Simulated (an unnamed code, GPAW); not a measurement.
**WS2 (model structure): what the settings do to the optical spectrum**

How far do the settings move the optical read-outs of WS2 (model structure)? The structure is a model built here, which may or may not match a known phase. The cell is first relaxed with the unnamed code.

Program: GPAW 26.7.0. Level of theory: DFT, PBE, plane-wave PAW (GPAW data sets), scalar-relativistic, RPA, optical limit. Results are calculated unless marked as measured.

### 1. The starting structure

The cell holds 3 atoms: 1 W and 2 S. Cell: a = 3.234 Å, b = 3.234 Å, c = 30.036 Å, α = 90.0°, β = 90.0°, γ = 60.0°. All Mo replaced by W in a single layer of MoS2. Vacuum lies along c. The height across the vacuum is the one that the program set for its solve, not the one typed.

### 2. Relaxation

Spectra hang on bond lengths, so the cell is first brought to its minimum.

This step: DFT, PBE, plane-wave PAW, default files, scalar-relativistic, relaxation (unnamed code).

Input file input.yaml:

```yaml
crystal:
  lattice:
    - [3.23372308, 0.0, 0.0]
    - [1.61686154, 2.80048634, 0.0]
    - [0.0, 0.0, 19.05749833]
  atoms:
    - { symbol: W, position: [0.33333333, 0.33333333, 0.5] }
    - { symbol: S, position: [0.0, 0.0, 0.41819555] }
    - { symbol: S, position: [0.66666667, 0.66666667, 0.58180445] }
  periodic: [true, true, false]
kpoints:
  mp_grid: { grid: [8, 8, 1] }
scf:
  occupations: { method: fermi_dirac, width: 0.05 }
hamiltonian:
  xc: pbe
output:
  forces: true
  stress: true
relax:
  f_tol: 0.02
  max_steps: 50
  cell: {}
```

Launch:

```bash
$ dft run input.yaml --threads 1 --pin off --max-ram 4096MiB --backend cpu --events-out ev --progress --plain --runs-dir out
```

Numbers of over 12 decimals in the logs are rounded to 6 here.

What it wrote:

```text
[...]
F+E_penalty+E_count = -12190.53101185 eV   max|allowed force component| = 2.089e-3 eV/Å   (the final SCF, on the basis selected at the relaxed cell)
  cell:  # Å, volume = 268.4333 Å³
    - [3.212419, 0.0, 0]
    - [1.606209, 2.782036, 0]
    - [0, 0, 30.035953]
  atoms:
    - { symbol: W, position: [0.333333, 0.333333, 0.317245] }
    - { symbol: S, position: [-6.628850882801461e-19, 0, 0.264784] }
    - { symbol: S, position: [0.666667, 0.666667, 0.369706] }
[key lines of the parts left out:]
SCF converged after 5 iterations
Free energy (F): -12190.531012 eV
Fermi energy:    -4.840277 eV
P = ½ c Tr σ = -0.0093 N/m
```

Elapsed: 12 s, on 1 thread of Arm Neoverse V2, shared host; peak memory 0.45 GiB.

With the open boundary the program solves in a cell lengthened to 30.0 Å along the normal; volumes below are of that cell.

The steps of the relaxation:

| step | energy less that of the first step (eV) | largest force component (eV/Å) | volume (Å³) |
| --- | --- | --- | --- |
| 1 | 0.0000 | 0.0727 | 272.01 |
| 2 | -0.0027 | 0.0232 | 268.98 |
| 3 | -0.0028 | 0.0022 | 268.43 |
| 4* | -0.0027 | 0.0021 | 268.43 |

Relaxation steps marked * repeat the geometry before them on a plane-wave basis chosen anew for their cell, so energy and pressure can jump there.

Forces are held to the 12 operations that the run works with; a distortion that breaks them can't arise in this run.

| cell as run | before | after | change |
| --- | --- | --- | --- |
| a (Å) | 3.234 | 3.212 | -0.7 % |
| b (Å) | 3.234 | 3.212 | -0.7 % |

The atoms that moved most (Å, along periodic axes as changes of fractional coordinates times the final cell, across vacuum about the mean position):

| atom | dx | dy | dz | length |
| --- | --- | --- | --- | --- |
| S3 | 0.000 | 0.000 | 0.017 | 0.017 |
| S2 | 0.000 | 0.000 | -0.017 | 0.017 |

Final coordinates:

```xyz
3
Lattice="3.2124 0.0000 0.0000 1.6062 2.7820 0.0000 0.0000 0.0000 30.0360" Properties=species:S:1:pos:R:3
W     1.6062    0.9273    9.5287
S     0.0000    0.0000    7.9530
S     3.2124    1.8547   11.1045
```

The relaxation ends with a largest force component of 0.0021 eV/Å.

### 3. Ground state

First the ground state: is it a metal or has it a gap?

This step: DFT, PBE, plane-wave PAW (GPAW data sets), scalar-relativistic, ground state (GPAW 26.7.0).

The cell differs from the one that the last finished run ended in (c 30.036 → 19.057 Å).

Input file gs.py:

```python
from ase import Atoms
from ase.dft.bandgap import bandgap
from gpaw import GPAW, PW, FermiDirac

atoms = Atoms(['W', 'S', 'S'],
              cell=[[3.21241886, 0.00000000, 0.00000000],
                    [1.60620943, 2.78203634, 0.00000000],
                    [0.00000000, 0.00000000, 19.05749833]],
              scaled_positions=[[0.33333333, 0.33333333, 0.50000000],
                                [1.00000000, 1.00000000, 0.41731815],
                                [0.66666667, 0.66666667, 0.58268185]],
              pbc=[True, True, False])
atoms.calc = GPAW(mode=PW(500), xc='PBE', kpts={'size': (8, 8, 1), 'gamma': True},
                  occupations=FermiDirac(0.05), maxiter=150, txt='gs.txt')
print('energy (eV)', atoms.get_potential_energy())
print('Fermi level (eV)', atoms.calc.get_fermi_level())
print('valence electrons', atoms.calc.get_number_of_electrons())
print('gap (eV)', bandgap(atoms.calc, output=None)[0])
print('direct gap (eV)', bandgap(atoms.calc, direct=True, output=None)[0])
atoms.calc.write('gs.gpw')
```

Launch:

```bash
$ OMP_NUM_THREADS=1 python gs.py
```

What it wrote:

```text
__  _  _
 | _ |_)|_||  |
 |__||  | ||/\| - 26.7.0

Versions:
  Python: 3.12.14
  ASE:    3.29.0
  Numpy:  2.5.5
  Scipy:  1.18.1
  Libxc:  7.0.0

Input parameters:
  mode=PW(ecut=500.0),
  kpts=MonkhorstPack(size=(8, 8, 1), gamma=True),
  maxiter=150,
  occupations=Occupations(name='fermi-dirac', width=0.05, fixmagmom=False),
  xc=XC(name='PBE')

Diagonalizing LCAO Hamiltonian
Converting LCAO to pw mode

            S

[...]
|          0 |       -75.307 |     2.000 |
|        ... |               |           |
|          7 |        -4.681 |     2.000 |
|          8 |        -4.681 |     2.000 |
[...]
|         18 |         3.953 |     0.000 |
|         19 |         4.688 |     0.000 |

No gap
No difference between direct/indirect transitions
vacuum-level: 4.370  # V

--- standard output ---
energy (eV) -21.344102
Fermi level (eV) -0.476837
valence electrons 26.0
gap (eV) 0.0
direct gap (eV) 0.0
[key lines of the parts left out:]
Converged in 15 steps
Free energy:     -21.353156
dipole moment: (-16.992625, -9.810697, 0.000022)  # |e|*Ang
```

Read-outs, printed or worked out from the files:

```
energy       : -21.34 eV
Fermi energy : -0.4768 eV
electrons    : 26
```

There are states at the Fermi level within the smearing, so the occupations stay smeared and the carriers get a Drude term.

### 4. Bands for the response

At the fixed density, many empty bands are solved on the mesh of the response, since the spectrum sums over them.

This step: DFT, PBE, plane-wave PAW (GPAW data sets), scalar-relativistic, bands at fixed density (GPAW 26.7.0).

Input file nscf.py:

```python
from ase.dft.bandgap import bandgap
from gpaw import GPAW, FermiDirac

calc = GPAW('gs.gpw').fixed_density(kpts={'size': (24, 24, 1), 'gamma': True}, nbands=52, convergence={'bands': 46},
                                    occupations=FermiDirac(0.05), txt='nscf.txt')
print('gap (eV)', bandgap(calc, output=None)[0])
print('direct gap (eV)', bandgap(calc, direct=True, output=None)[0])
print('top band over the Fermi level (eV)', min(calc.get_eigenvalues(kpt=k)[45] for k in range(len(calc.get_ibz_k_points()))) - calc.get_fermi_level())
calc.write('full.gpw', mode='all')
```

Launch:

```bash
$ OMP_NUM_THREADS=1 python nscf.py
```

What it wrote:

```text
Diagonalizing LCAO Hamiltonian
Converting LCAO to pw mode
convergence criteria:
- Maximum integral of absolute [eigenst]ate change: 4e-08 eV^2 / valence electron
maximum number of iterations: 150

SCF iterations
|iter     |      energy | eigst |  dens |
|iter:   1||             | +3.44 |       |
|iter:   2||             | +2.03 |       |
|iter:   3||             | +1.06 |       |
[...]
|iter:  17||             | -7.07 |       |
|iter:  18||             | -7.23 |       |
|iter:  19||             | -7.41c|       |
SCF steps: 19
  __  _  _
 | _ |_)|_||  |
 |__||  | ||/\| - 26.7.0

Versions:
  Python: 3.12.14
  ASE:    3.29.0
  Numpy:  2.5.5
  Scipy:  1.18.1
  Libxc:  7.0.0

Input parameters:
  mode=PW(ecut=500.0),
  convergence={'bands': 46},
  gpts=array([ 18,  18, 100]),
  kpts=MonkhorstPack(size=(24, 24, 1), gamma=True),
  maxiter=150,
  nbands=52,
  occupations=Occupations(name='fermi-dirac', width=0.05, fixmagmom=False),
  parallel={},
  xc=XC(name='PBE')

--- standard output ---
gap (eV) 0.0
direct gap (eV) 0.0
top band over the Fermi level (eV) 17.462837
```

### 5. Dielectric function, RPA

Transitions between filled and empty bands, summed over the zone, give the optical response, so mesh, band count and broadening shape it.

The induced potential is part of this response.

This step: DFT, PBE, plane-wave PAW (GPAW data sets), scalar-relativistic, RPA, optical limit (GPAW 26.7.0).

Input file df.py:

```python
from gpaw.response.df import DielectricFunction

df = DielectricFunction('full.gpw', frequencies={'type': 'nonlinear', 'domega0': 0.03, 'omega2': 8},
                        ecut=50,
                        eta=0.1,
                        nbands=46,
                        truncation='2D',
                        rate=0.2,
                        txt='df.txt')
for direction in ['x', 'z']:
    df.get_polarizability(xc='RPA', direction=direction, filename=f'df_{direction}.csv')
```

Launch:

```bash
$ OMP_NUM_THREADS=1 python df.py
```

What it wrote:

```text
Using integrator: PointIntegrator
NonLinearFrequencyDescriptor(from 0.000 to 98.221 eV, 539 points)
Nonperiodic BCs:  [False False  True]
Using integrator: PointIntegrator
NonLinearFrequencyDescriptor(from 0.000 to 98.221 eV, 539 points)
Nonperiodic BCs:  [False False  True]
Using integrator: PointIntegrator

Calculating chi0 body with:
    Ground state adapter containing:
    Number of spins: 1
    Number of kpoints: 576
    Number of irreducible kpoints: 61
    Number of completely occupied states: 12
    Number of partially occupied states: 15

[...]
Integral kind: spectral function wings

Calculating drude chi0 with:
    Number of frequency points:539
    Plasma frequency decay rate: 0.2 eV

    Ground state adapter containing:
    Number of spins: 1
    Number of kpoints: 576
    Number of irreducible kpoints: 61
    Number of completely occupied states: 12
    Number of partially occupied states: 15

Symmetries of q_c:
    Direct symmetries (Uq -> q): 6
    Indirect symmetries (TUq -> q): 6
In total 12 allowed symmetries.

61 groups of equivalent kpoints. 89.409722% reduction.

Integral kind: intraband
Plasma frequency:
[[2.34+0.j 0.  +0.j 0.  +0.j]
 [0.  +0.j 2.34+0.j 0.  -0.j]
 [0.  +0.j 0.  -0.j 0.02+0.j]]
```

Numbers from this step:

| Item | Value |
| --- | --- |
| strongest absorbance peak | 6.677 eV |
| peak absorbance | 17.23 % |

The absorbance of the free sheet, E ∥ x has structure finer than the step of the table below, so its rows give means over 0.5 eV, whole bins alone (the curve runs from 0.619 to 17.4 eV). Peaks (eV: height): 1.04: 11.2, 5.17: 16.0, 6.66: 17.2, 9.09: 12.3, 10.03: 10.9.

Absorbance of the free sheet, E ∥ x against photon energy; means over each step:

| photon energy (eV) | absorbance of the free sheet, E ∥ x (%) |
| --- | --- |
| 1.0 | 9.64 |
| 1.5 | 5.84 |
| 2.0 | 4.03 |
| 2.5 | 4.44 |
| 3.0 | 4.70 |
| 3.5 | 5.67 |
| 4.0 | 5.50 |
| 4.5 | 8.14 |
| 5.0 | 13.3 |
| 5.5 | 13.6 |
| 6.0 | 13.2 |
| 6.5 | 15.8 |
| 7.0 | 15.1 |
| 7.5 | 11.4 |
| 8.0 | 8.00 |
| 8.5 | 9.59 |
| 9.0 | 11.5 |
| 9.5 | 10.0 |
| 10.0 | 10.5 |
| 10.5 | 9.59 |
| 11.0 | 9.61 |
| 11.5 | 9.25 |
| 12.0 | 7.42 |
| 12.5 | 6.71 |
| 13.0 | 7.51 |
| 13.5 | 7.11 |
| 14.0 | 6.65 |
| 14.5 | 6.67 |
| 15.0 | 6.86 |
| 15.5 | 7.05 |
| 16.0 | 6.66 |
| 16.5 | 5.33 |
| 17.0 | 4.34 |

### 6. Coarser mesh, 18×18×1

The spectrum is a sum over the zone, so the mesh is the first thing to converge.

This step: DFT, PBE, plane-wave PAW (GPAW data sets), scalar-relativistic, bands at fixed density (GPAW 26.7.0).

nscf.py: that of step 4 with these lines changed.

```diff
@@ -3,3 +3,3 @@
 
-calc = GPAW('gs.gpw').fixed_density(kpts={'size': (24, 24, 1), 'gamma': True}, nbands=52, convergence={'bands': 46},
+calc = GPAW('gs.gpw').fixed_density(kpts={'size': (18, 18, 1), 'gamma': True}, nbands=52, convergence={'bands': 46},
                                     occupations=FermiDirac(0.05), txt='nscf.txt')
```

Launch:

```bash
$ OMP_NUM_THREADS=1 python nscf.py
```

What it wrote:

```text
Diagonalizing LCAO Hamiltonian
Converting LCAO to pw mode
convergence criteria:
- Maximum integral of absolute [eigenst]ate change: 4e-08 eV^2 / valence electron
maximum number of iterations: 150

SCF iterations
|iter     |      energy | eigst |  dens |
|iter:   1||             | +3.44 |       |
|iter:   2||             | +2.03 |       |
|iter:   3||             | +1.07 |       |
[...]
|iter:  19||             | -7.18 |       |
|iter:  20||             | -7.37 |       |
|iter:  21||             | -7.47c|       |
SCF steps: 21
  __  _  _
 | _ |_)|_||  |
 |__||  | ||/\| - 26.7.0

Versions:
  Python: 3.12.14
  ASE:    3.29.0
  Numpy:  2.5.5
  Scipy:  1.18.1
  Libxc:  7.0.0

Input parameters:
  mode=PW(ecut=500.0),
  convergence={'bands': 46},
  gpts=array([ 18,  18, 100]),
  kpts=MonkhorstPack(size=(18, 18, 1), gamma=True),
  maxiter=150,
  nbands=52,
  occupations=Occupations(name='fermi-dirac', width=0.05, fixmagmom=False),
  parallel={},
  xc=XC(name='PBE')

--- standard output ---
gap (eV) 0.0
direct gap (eV) 0.0
top band over the Fermi level (eV) 17.606591
```

### 7. Dielectric function on the coarser mesh, 18×18×1

This step: DFT, PBE, plane-wave PAW (GPAW data sets), scalar-relativistic, RPA, optical limit (GPAW 26.7.0).

df.py: that of step 5 with these lines changed.

```diff
@@ -9,3 +9,3 @@
                         txt='df.txt')
-for direction in ['x', 'z']:
+for direction in ['x']:
     df.get_polarizability(xc='RPA', direction=direction, filename=f'df_{direction}.csv')
```

Launch:

```bash
$ OMP_NUM_THREADS=1 python df.py
```

What it wrote:

```text
Using integrator: PointIntegrator
NonLinearFrequencyDescriptor(from 0.000 to 98.221 eV, 539 points)
Nonperiodic BCs:  [False False  True]
Using integrator: PointIntegrator
NonLinearFrequencyDescriptor(from 0.000 to 98.221 eV, 539 points)
Nonperiodic BCs:  [False False  True]
Using integrator: PointIntegrator

Calculating chi0 body with:
    Ground state adapter containing:
    Number of spins: 1
    Number of kpoints: 324
    Number of irreducible kpoints: 37
    Number of completely occupied states: 12
    Number of partially occupied states: 15

[...]
Integral kind: spectral function wings

Calculating drude chi0 with:
    Number of frequency points:539
    Plasma frequency decay rate: 0.2 eV

    Ground state adapter containing:
    Number of spins: 1
    Number of kpoints: 324
    Number of irreducible kpoints: 37
    Number of completely occupied states: 12
    Number of partially occupied states: 15

Symmetries of q_c:
    Direct symmetries (Uq -> q): 6
    Indirect symmetries (TUq -> q): 6
In total 12 allowed symmetries.

37 groups of equivalent kpoints. 88.580247% reduction.

Integral kind: intraband
Plasma frequency:
[[1.72+0.j 0.  +0.j 0.  -0.j]
 [0.  +0.j 1.72+0.j 0.  -0.j]
 [0.  -0.j 0.  -0.j 0.02-0.j]]
```

Read-outs, printed or worked out from the files:

```
strongest absorbance peak : 6.850 eV
peak absorbance           : 17.40 %
```

The absorbance of the free sheet has structure finer than the step of the table below, so its rows give means over 0.5 eV, whole bins alone (the curve runs from 0.619 to 17.4 eV). Peaks (eV: height): base run 1.04: 11.2, 5.17: 16.0, 6.66: 17.2, 9.09: 12.3, 10.03: 10.9; dielectric function on the coarser mesh, 18×18×1 1.11: 11.6, 5.22: 17.1, 6.87: 17.4, 9.15: 13.3, 10.24: 11.3, 11.25: 10.3, 13.25: 8.01.

The runs together. Table of absorbance of the free sheet by photon energy; means over each step:

| photon energy (eV) | base run (%) | dielectric function on the coarser mesh, 18×18×1 (%) |
| --- | --- | --- |
| 1.0 | 9.64 | 8.74 |
| 1.5 | 5.84 | 5.67 |
| 2.0 | 4.03 | 3.67 |
| 2.5 | 4.44 | 4.23 |
| 3.0 | 4.70 | 4.57 |
| 3.5 | 5.67 | 5.67 |
| 4.0 | 5.50 | 5.51 |
| 4.5 | 8.14 | 8.08 |
| 5.0 | 13.3 | 13.5 |
| 5.5 | 13.6 | 13.4 |
| 6.0 | 13.2 | 13.2 |
| 6.5 | 15.8 | 15.6 |
| 7.0 | 15.1 | 15.3 |
| 7.5 | 11.4 | 11.3 |
| 8.0 | 8.00 | 8.14 |
| 8.5 | 9.59 | 9.40 |
| 9.0 | 11.5 | 11.8 |
| 9.5 | 10.0 | 9.79 |
| 10.0 | 10.5 | 10.4 |
| 10.5 | 9.59 | 9.43 |
| 11.0 | 9.61 | 9.81 |
| 11.5 | 9.25 | 9.17 |
| 12.0 | 7.42 | 7.42 |
| 12.5 | 6.71 | 6.61 |
| 13.0 | 7.51 | 7.45 |
| 13.5 | 7.11 | 7.09 |
| 14.0 | 6.65 | 6.74 |
| 14.5 | 6.67 | 6.58 |
| 15.0 | 6.86 | 6.91 |
| 15.5 | 7.05 | 7.00 |
| 16.0 | 6.66 | 6.75 |
| 16.5 | 5.33 | 5.22 |
| 17.0 | 4.34 | 4.34 |

The strongest peak goes from 6.68 to 6.85 eV.

### 8. What came out

| Item | Value |
| --- | --- |
| strongest absorbance peak | 6.68 eV |
| peak absorbance | 17.2 % |

What this shows: In the base run the highest peak of the absorbance, the carriers’ rise at the lowest energies apart, is 17.2 % of normally incident light, at 6.68 eV (E ∥ x, up to 17 eV). The carriers' damping of 0.2 eV is typed, not computed; it shapes the response at the lowest energies. The run has no spin polarisation; magnetic order or correlation, untested here, could change the spectrum. Spin-orbit coupling is left out although heavy atoms are present. The sum runs over mesh points, so small or evenly spaced maxima can still be ripples of the mesh. The curves end at 17 eV, about where the summed bands run out. GPAW gives the polarisability directly, with the Coulomb interaction cut off across the sheet. In this version of GPAW the matrix elements of the optical limit are incomplete, which can lower ε − 1 by up to a tenth where first-row anions or d states rule, and shift it by more in d metals. GPAW's carrier term has the form −ωp²/(ω + i·rate)², which damps like twice the rate and fails at low energy, so the curves leave the lowest energies out.

[Machine, clock and banner lines and Python warnings are left out of the logs.]

[Logs are printed without paths, hosts, clocks, repeated set-up lines and the standing remarks that a program may print on its own settings, such as how far it seeks lower states.]

[Hosts, paths, dates, database ids (printed as entryN), source tags and the programs' standing remarks are cut or masked in the printed files.]
